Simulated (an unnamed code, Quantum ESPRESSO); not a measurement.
# Mode couplings of MnRh (Pm-3m) in a second program, part 3 of 4

Each step names its level of theory.

So far, highest frequency, solved or plainly interpolated (cm⁻¹): step 4 (phonons and couplings with ph.x: Methfessel–Paxton smearing …) 290. The relaxed cell has a = 2.988 Å (conventional setting).

## 5. Electron–phonon run: Methfessel–Paxton smearing of 0.2 eV

A first run on coarse meshes.

This step: DFT PBEsol, scalar-relativistic, plane waves, PAW (unnamed code).

input.yaml reads:

```yaml
crystal:
  lattice:
    - [2.9879036186, 0.0, 0.0]
    - [0.0, 2.9879036186, 0.0]
    - [0.0, 0.0, 2.9879036186]
  atoms:
    - { symbol: Mn, position: [0.0, 0.0, 0.0], spin: 3.69 }
    - { symbol: Rh, position: [0.5, 0.5, 0.5], spin: 0.65 }
kpoints:
  mp_grid: { grid: [6, 6, 6] }
hamiltonian:
  xc: pbesol
scf:
  occupations: { method: methfessel_paxton, width: 0.2 }
output:
  eigenvalues: true
  populations: true
magnetization:
  spin_polarized: true
phonons:
  method: dfpt
  qmesh: [2, 2, 2]
  temperatures: { t_max: 1000, t_step: 50 }
  qpath:
    path:
      - [[0.0, 0.0, 0.0], [0.0, 0.5, 0.0], [0.5, 0.5, 0.0], [0.0, 0.0, 0.0], [0.5, 0.5, 0.5], [0.0, 0.5, 0.0]]
      - [[0.5, 0.5, 0.5], [0.5, 0.5, 0.0]]
    npoints: 10
  electrical_resistivity:
    mesh: [8, 8, 8]
    temperatures: [20.0, 50.0, 77.0, 100.0, 150.0, 200.0, 300.0, 400.0, 600.0, 800.0]
  electron_occupations: "off"
```

The run is started by

```sh
> dft run input.yaml --threads 4 --pin off --max-ram 8192MiB --backend cpu --events-out ev --progress --plain --runs-dir out
```

Numbers of over 12 decimals in the logs are rounded to 6 here.

The program printed:

```text
[...]
Crystal: 2 atoms, lattice volume = 26.675 Å³
Basis set: ecut = 420 eV, 485 PW (Γ), exchange–correlation on 40×40×40 points (8 copies of the dense FFT grid, shifted against one another)
Bands: 23, of which v1, the nominal top of the filled ones, is band 16 counted from 1 (15 counted from 0)
Symmetry: 48 space group operations
[...]
k-points: 20 of 216
[...]
Starting moments: Σ|m| = 4.34 μB on 2 of 2 sites
[...]
SCF 1 converged in 15 iterations: F = -10207.645292 eV  dr2 = 3.33e-9
[...]
Stability of the state it starts from, as read at its close in the collinear treatment: not read, because cold or Methfessel-Paxton smearing, or corrected tetrahedra, fill the levels in a way that the test cannot read (fill_not_monotonic); its run was given moments
Starting moments: Σ|m| = 4.34 μB on 2 of 2 sites; this step starts from the density that it was given
iter 1 solved again at ethr=6.86e-9 eV; its pass at ethr=3.10e-3 eV (dr2=2.19e-6 eV) is discarded
[...]
SCF iter   6: F=-10207.645292 eV  HF=-10207.645292 eV  |F-HF|=3.64e-12  |Δ(HF+E_count)|=  7.28e-11  S|Δr|=    0.00e0  Δρ=2.15e-7 (↑2.15e-7 ↓1.34e-7)  dr2=3.64e-12  dr2_m=5.95e-12  M=4.086 μB ∫|m|=4.143 μB  ethr=1.00e-12  ⟨swp⟩=4.0  Hψ=3873  notcnv=0
SCF 2 converged in 6 iterations: F = -10207.645292 eV  dr2 = 3.64e-12
this state was not tested for a lower state beside it, because cold or Methfessel-Paxton smearing, or corrected tetrahedra, fill the levels in a way that the test cannot read (fill_not_monotonic; see scf.lower_state_search)
[...]
SCF iter   5: F=-10207.645292 eV  HF=-10207.645292 eV  |F-HF|=3.64e-12  |Δ(HF+E_count)|=  3.64e-12  S|Δr|=    0.00e0  Δρ=1.05e-7 (↑1.05e-7 ↓8.80e-8)  dr2=4.51e-13  dr2_m=2.01e-12  M=4.086 μB ∫|m|=4.143 μB  ethr=1.00e-12  ⟨swp⟩=1.3  Hψ=2021  notcnv=0
SCF 3 converged in 5 iterations: F = -10207.645292 eV  dr2 = 4.51e-13
phonons: the bands overlap, so this run is a metal and interpolates without the dipole-dipole term. If the crystal is really an insulator or semiconductor, its LO-TO splitting is missing
NSCF: frozen V_eff on 20 k-points
[...]
DFPT response loops at q = (0, 0, 0) (fractional): preconditioner auto → Kerker (q_TF=auto, 2.812 Å⁻¹) (partly filled bands, converged f_vac=0.000); β = 1.00, the filter's whole step (`scf.mixing.beta` (0.30) is not read by the response loops under this deck's `scf.mixing.preconditioner`; to damp them name `kerker` or `kerker_dos`, under which they read `scf.mixing.beta`, and type it under 1.00, their step now; both keys bind the ground state too); Anderson in place of MSR1
[...]
SCF iter   6: F=-10207.645292 eV  HF=-10207.645292 eV  |F-HF|=5.46e-12  |Δ(HF+E_count)|=  7.28e-11  S|Δr|=    0.00e0  Δρ=2.16e-7 (↑2.16e-7 ↓1.34e-7)  dr2=3.66e-12  dr2_m=5.95e-12  M=4.086 μB ∫|m|=4.143 μB  ethr=1.00e-12  ⟨swp⟩=2.0  Hψ=2602  notcnv=0
SCF 4 converged in 6 iterations: F = -10207.645292 eV  dr2 = 3.66e-12
[...]
SCF converged after 6 iterations
Magnetization: 4.0862 μB (18.0431 up, 13.9569 down)
Absolute magnetization: 4.1430 μB (∫|ρ↑−ρ↓|, with the PAW one-centre terms)
[...]
Per-site moments (μB) at R_I (Å): [(3.336555, 1.067385), (0.650424, 1.067385)]
Free energy (F): -10207.645292 eV
[...]
Internal energy: -10207.650340 eV  (E = F + TS)
E sigma→0 (E₀):  -10207.646554 eV
Entropy (-TS):   0.005048 eV (2.524 meV/atom)
Fermi energy:    19.581363 eV
Step filling:    the computed levels leave a gap of 0.0000 eV = 0.0 smearing widths at the electron count; against every level under it full and every level over it empty, smearing changes F+E_penalty+E_count by +2.090 meV and its σ→0 estimate by +0.828 meV
[...]
--- Band table (eV; the first three rows and the last of 40) ---
  k-point 0 ↑: bands = [... 12 lower, 16.7502, 16.7502, 18.4584, 18.4584, 19.8999, 19.8999, 19.8999, 28.3078, ... 3 higher]
  k-point 1 ↑: bands = [... 12 lower, 16.7471, 16.9380, 18.1208, 18.5888, 19.2719, 19.2719, 19.6672, 26.0561, ... 3 higher]
  k-point 2 ↑: bands = [... 12 lower, 16.8418, 17.2381, 17.4611, 18.1559, 18.1559, 18.9490, 19.0545, 22.5970, ... 3 higher]
  k-point 19 ↓: bands = [... 12 lower, 18.5508, 18.5508, 19.9717, 19.9717, 22.1746, 22.1746, 29.0071, 29.0071, ... 3 higher]
--- Phonons (Γ-DFPT): 2 representative perturbations + reference (Σ response iterations 14) ---
  ASR residual: 7.809e-5 → 0.000e0 eV/Å²; symmetrization residual: 1.279e-11 eV/Å²
  ASR residual per site (eV/Å²): 7.81e-5 3.29e-5
  Γ frequencies (cm⁻¹): 0.00 0.00 0.00 244.47 244.47 244.47
--- Phonons (arbitrary-q DFPT): 4 irreducible q on the 2×2×2 mesh ---
  q = [0.0000, 0.0000, 0.0000] (star 1, of the zone-centre solve; hermiticity 3.16e-12, symmetrization 9.34e-13): -0.00 -0.00 0.00 244.47 244.47 244.47
  q = [0.0000, 0.0000, -0.5000] (star 3, 4 solved perturbations in 208 linear systems a pass and spin channel, the states on 64 of 216 k-point pairs; hermiticity 2.04e-11, symmetrization 1.02e-11): 152.32 152.32 182.61 199.24 199.24 291.09
[...]
sum rule: each row above includes the acoustic sum rule's correction from the zone centre's row sums; it moved no ω² by more than (0.62 cm⁻¹)²
  mesh force constants: q→R imaginary residual 1.93e-17; ASR residual 7.809e-5 → 0.000e0 eV/Å²; symmetrization residual 8.882e-15 eV/Å²
  interpolated dispersion: 62 rows × 6 modes
  density of states and harmonic sums: on the 22×22×22 q-mesh, interpolated from the force constants of a 2×2×2 supercell (no non-analytic term)
  largest difference from the sums on the solved wave vectors: F 7.13e-2 eV, S 1.04e-4 and C_V 3.23e-5 eV/K
  zero-point energy: 0.073237 eV/cell   skipped modes (ω ≤ 0): 3   left out of the sums: 4.70e-5 of the cell's modes: C_V's classical limit lies that fraction below 3 k_B per atom; for a crystal, a wire or a layer, F and S can be off by more, and a phonons.interpolated_qmesh denser along its periods is the remedy for the sampling
--- Electrical resistivity: potentials and phonons of a 2×2×2 supercell ---
  scattering by harmonic phonons alone, with no dipole-dipole term; scattering by other electrons, impurities, surfaces and spin disorder is left out, and so is spin–orbit coupling
  the resistivity is that of a variational response, whose dependence on the energy is improved iteratively
  at the Fermi level of each mesh (of a tensor a third of its trace):
           mesh   spin    states/(eV spin)  plasma energy (eV)         λ      λ_tr    ħω_log (meV)
          8×8×8     up              1.1836              4.5679    0.2940    0.3375          20.583
          8×8×8   down              0.1642              1.9640    0.0490    0.0501          21.485
          4×4×4     up              0.8448              3.6805    0.2377    0.2716          22.386
          4×4×4   down              0.0877              0.9734    0.0174    0.0181          25.506
  resistivity on the deck's mesh, µΩ·cm:
     T (K)       trace/3  mesh converged            xx            yy            zz    lowest order   relaxation time
     20.00     1.6149e-3              no     1.6149e-3     1.6149e-3     1.6149e-3       6.4598e-3         1.8021e-3
     50.00     1.6855e-1              no     1.6855e-1     1.6855e-1     1.6855e-1       2.7848e-1         1.8062e-1
     77.00     7.0890e-1             yes     7.0890e-1     7.0890e-1     7.0890e-1       9.2380e-1         7.2578e-1
    100.00      1.3847e0              no      1.3847e0      1.3847e0      1.3847e0        1.6373e0          1.3819e0
    150.00      3.0539e0              no      3.0539e0      3.0539e0      3.0539e0        3.3097e0          2.9728e0
    200.00      4.6982e0              no      4.6982e0      4.6982e0      4.6982e0        4.9625e0          4.5360e0
    300.00      7.7925e0              no      7.7925e0      7.7925e0      7.7925e0        8.1339e0          7.4835e0
    400.00      1.0743e1              no      1.0743e1      1.0743e1      1.0743e1        1.1210e1          1.0295e1
    600.00      1.6499e1              no      1.6499e1      1.6499e1      1.6499e1        1.7472e1          1.5769e1
    800.00      2.2242e1              no      2.2242e1      2.2242e1      2.2242e1        2.4318e1          2.1217e1
  mean free path at 20 K (of a tensor a third of its trace): 160098 nm by what each carries, 61315 by the Fermi surface alone
  Hall coefficient in a weak field at 20 K (a third of the trace): -1.073e-10 m³/C (how far it moves between the two finest meshes is not known); by each state's relaxation time: -1.123e-10 m³/C; by a constant relaxation time: 1.433e-10 m³/C
[...]
the resistivity times a path that all electrons share, by the Fermi surface of the deck's mesh alone (a third of the trace): 9.902e-16 Ω·m²
  not converged in the mesh (λ; λ_tr; the resistivity at 20 K by 77.87 %; the resistivity at 50 K by 24.21 %; the resistivity at 100 K by 15.76 %; the resistivity at 150 K by 32.01 %; the resistivity at 200 K by 37.93 %; the resistivity at 300 K by 42.60 %; the resistivity at 400 K by 46.33 %; the resistivity at 600 K by 53.56 %; the resistivity at 800 K by 58.95 %): between neighbouring meshes, the two finest first, [...]
  vibrations of 8 cells: unjudged by the run; compare a larger repeat
  the changes of the potential over all sites missed a rigid shift's by 0.00 % (the site terms' by 0.01 %)
  between the force constants' wavevectors the phonons are obtained by Fourier interpolation alone: phonons.electron_occupations is off
--- Löwdin populations: 2 sites ---
  site symbol       q [e]    m [muB]
     0     Mn     14.5137     3.4955
     1     Rh     17.1959     0.6341
  spilling = 0.009074 (of n_electrons = 32.000000)
```

Wall time 33 s (4 threads of Arm Neoverse V2, shared host); peak memory 0.73 GiB.

The column dr2 measures how far the density is from self-consistency, as an energy; F and HF (Harris–Foulkes) agree once it is small.

Numbers from this step:

| Property | Result |
| --- | --- |
| magnetization | 4.086 μB |
| absolute magnetization | 4.143 μB |
| site moments | 3.337, 0.6504 μB |
| zero point energy | 0.07324 eV/cell |
| share of imaginary modes in the plain interpolation between solved wavevectors | 0 |
| highest frequency, solved or plainly interpolated | 291.1 cm⁻¹ |
| Debye temperature (second moment) | 380 K |
| resistivity at 300 K | 7.793 μΩ cm |
| resistivity times mean free path | 9.902, 9.902, 9.902 × 10⁻¹⁶ Ω m² (xx, yy, zz) |
| coupling λ by branch | 0.055, 0.0629, 0.065, 0.0331, 0.0278, 0.0202 (branches by rank of frequency) |
| coupling constant λ, spin up | 0.294 |
| coupling constant λ, spin down | 0.04902 |
| log mean phonon energy ħω_log, spin up | 20.58 meV |
| log mean phonon energy ħω_log, spin down | 21.48 meV |
| density of states at the Fermi level, spin up | 1.184 states/eV a spin and cell |
| density of states at the Fermi level, spin down | 0.1642 states/eV a spin and cell |

Solved on the 2×2×2 mesh alone; all other wavevectors are interpolated. The phonon branches at the labelled points (cm⁻¹):

| point | branch 1 | branch 2 | branch 3 | branch 4 | branch 5 | branch 6 |
| --- | --- | --- | --- | --- | --- | --- |
| Γ | 0 | 0 | 0 | 244 | 244 | 244 |
| halfway | 94 | 94 | 134 | 229 | 229 | 267 |
| X | 152 | 152 | 183 | 199 | 199 | 291 |
| halfway | 150 | 155 | 160 | 200 | 251 | 282 |
| M | 143 | 143 | 168 | 202 | 279 | 279 |
| halfway | 108 | 125 | 172 | 219 | 235 | 270 |
| Γ | 0 | 0 | 0 | 244 | 244 | 244 |
| halfway | 140 | 140 | 167 | 236 | 253 | 253 |
| R | 208 | 208 | 208 | 238 | 238 | 238 |
| halfway | 155 | 156 | 184 | 221 | 253 | 271 |
| X | 152 | 152 | 183 | 199 | 199 | 291 |
| jump to R | 208 | 208 | 208 | 238 | 238 | 238 |
| halfway | 169 | 169 | 189 | 220 | 265 | 265 |
| M | 143 | 143 | 168 | 202 | 279 | 279 |

The phonon branches as a text plot (rows in cm⁻¹):

```
    285 |     ******** **                             ****
    273 |    *       ** ******                      **        ***
    261 |   *       *     *   **           *      **        **
    249 |***               **   **************   ** **     *
    237 | **       *         ****  **   *    ******   *   **
    224 |   **    *          **      ***           **  *    **
    212 |     *            **                 ***    ** * *   *
    200 |      ************                  *  ***    ******  **
    188 |       *                           *    * **    * * *
    176 |      * *         ***             **     *  *  *   * **
    164 |     *   *********            *****       *  **     *  *
    152 |    * ******** ***   *                     ******    **
    139 |   *        ***** **        ** *                       *
    127 |     *           *  * *
    115 |    *             **          *
    103 |                    **     *
     91 |  **                 * *    **
     79 |                      *
     67 |                      *    *
     55 | **                    *  *
     42 | *                      *
     30 |*                       * *
     18 |*
      6 |                         *
         Γ      X      M          Γ            R        X|R     M
```

One curve a spin channel. Table of Eliashberg function α²F by phonon energy:

| phonon energy (meV) | α²F up | α²F tr up | α²F down | α²F tr down |
| --- | --- | --- | --- | --- |
| 2.5 | 3.7e-5 | 0 | 0 | 0 |
| 5.0 | 6.5e-4 | 3.2e-4 | 4.2e-4 | 3.0e-4 |
| 7.5 | 0.00536 | 0.00295 | 0.00322 | 0.00253 |
| 10.0 | 0.0128 | 0.00886 | 0.00489 | 0.00519 |
| 12.5 | 0.0325 | 0.0249 | 0.00572 | 0.00728 |
| 15.0 | 0.0674 | 0.0549 | 0.0057 | 0.00723 |
| 17.5 | 0.186 | 0.165 | 0.0109 | 0.00949 |
| 20.0 | 0.200 | 0.209 | 0.0119 | 0.0131 |
| 22.5 | 0.0624 | 0.0792 | 0.00297 | 0.00357 |
| 25.0 | 0.0521 | 0.0731 | 0.0280 | 0.0238 |
| 27.5 | 0.178 | 0.278 | 0.0406 | 0.0466 |
| 30.0 | 0.108 | 0.165 | 0.0352 | 0.0367 |
| 32.5 | 0.123 | 0.184 | 0.0345 | 0.0375 |
| 35.0 | 0.0509 | 0.0779 | 0.00968 | 0.0148 |

Resistivity, by row:

| T (K) | ρ_xx (μΩ cm) | ρ_yy | ρ_zz | ρ by Ziman's lowest order, mean | ρ by relaxation times, mean | within 2 % of the coarser mesh |
| --- | --- | --- | --- | --- | --- | --- |
| 20 | 0.001615 | 0.001615 | 0.001615 | 0.00646 | 0.001802 | no |
| 50 | 0.1686 | 0.1686 | 0.1686 | 0.2785 | 0.1806 | no |
| 77 | 0.7089 | 0.7089 | 0.7089 | 0.9238 | 0.7258 | yes |
| 100 | 1.385 | 1.385 | 1.385 | 1.637 | 1.382 | no |
| 150 | 3.054 | 3.054 | 3.054 | 3.31 | 2.973 | no |
| 200 | 4.698 | 4.698 | 4.698 | 4.962 | 4.536 | no |
| 300 | 7.793 | 7.793 | 7.793 | 8.134 | 7.483 | no |
| 400 | 10.74 | 10.74 | 10.74 | 11.21 | 10.29 | no |
| 600 | 16.5 | 16.5 | 16.5 | 17.47 | 15.77 | no |
| 800 | 22.24 | 22.24 | 22.24 | 24.32 | 21.22 | no |

Some points of the scattering mesh along the symmetry lines, up to three branches each (those of largest λ), at most 39 rows; the frequencies are those of the scattering step, which can differ from the solved and plainly interpolated ones; single rows converge slowly. Mode couplings:

| q1 | q2 | q3 | branch | ħω (meV) | λ_q | half width (meV) |
| --- | --- | --- | --- | --- | --- | --- |
| 0 | 0.375 | 0 | 1 | 16.39 | 0.12 | 0.0681 |
| 0 | 0.375 | 0 | 2 | 16.39 | 0.12 | 0.0681 |
| 0 | 0.375 | 0 | 3 | 21.14 | 0.0469 | 0.0444 |
| 0.25 | 0.5 | 0 | 1 | 18.65 | 0.127 | 0.0934 |
| 0.25 | 0.5 | 0 | 2 | 19.17 | 0.0724 | 0.0564 |
| 0.25 | 0.5 | 0 | 3 | 19.9 | 0.0378 | 0.0317 |
| 0.5 | 0.5 | 0 | 1 | 17.75 | 0.048 | 0.032 |
| 0.5 | 0.5 | 0 | 2 | 17.75 | 0.048 | 0.032 |
| 0.5 | 0.5 | 0 | 5 | 34.6 | 0.0168 | 0.0425 |
| 0.125 | 0.125 | 0 | 2 | 8.34 | 0.0961 | 0.0141 |
| 0.125 | 0.125 | 0 | 3 | 13.02 | 0.106 | 0.0382 |
| 0.125 | 0.125 | 0 | 5 | 29.67 | 0.051 | 0.0949 |
| 0.25 | 0.25 | 0.25 | 1 | 17.36 | 0.0626 | 0.0399 |
| 0.25 | 0.25 | 0.25 | 2 | 17.36 | 0.0626 | 0.0399 |
| 0.25 | 0.25 | 0.25 | 3 | 20.76 | 0.0952 | 0.0868 |
| 0.375 | 0.5 | 0.375 | 1 | 22.5 | 0.0429 | 0.046 |
| 0.375 | 0.5 | 0.375 | 3 | 24.95 | 0.0432 | 0.0569 |
| 0.375 | 0.5 | 0.375 | 4 | 28.91 | 0.0447 | 0.0791 |
| 0.125 | 0.5 | 0.125 | 2 | 19.52 | 0.114 | 0.0921 |
| 0.125 | 0.5 | 0.125 | 3 | 20.15 | 0.0807 | 0.0694 |
| 0.125 | 0.5 | 0.125 | 4 | 25.55 | 0.0754 | 0.104 |
| 0.5 | 0.5 | 0.375 | 1 | 23.9 | 0.0343 | 0.0414 |
| 0.5 | 0.5 | 0.375 | 2 | 23.9 | 0.0343 | 0.0414 |
| 0.5 | 0.5 | 0.375 | 3 | 25.1 | 0.0333 | 0.0444 |
| 0.5 | 0.5 | 0 | 1 | 17.75 | 0.048 | 0.032 |
| 0.5 | 0.5 | 0 | 2 | 17.75 | 0.048 | 0.032 |
| 0.5 | 0.5 | 0 | 5 | 34.6 | 0.0168 | 0.0425 |

[end of part 3 of 4]

[Logs are printed without paths, hosts, clocks, repeated set-up lines and the standing remarks that a program may print on its own settings, such as how far it seeks lower states.]

[Hosts, paths, dates, database ids (printed as entryN), source tags and the programs' standing remarks are cut or masked in the printed files.]

[This study's Quantum ESPRESSO runs used version 7.5.]
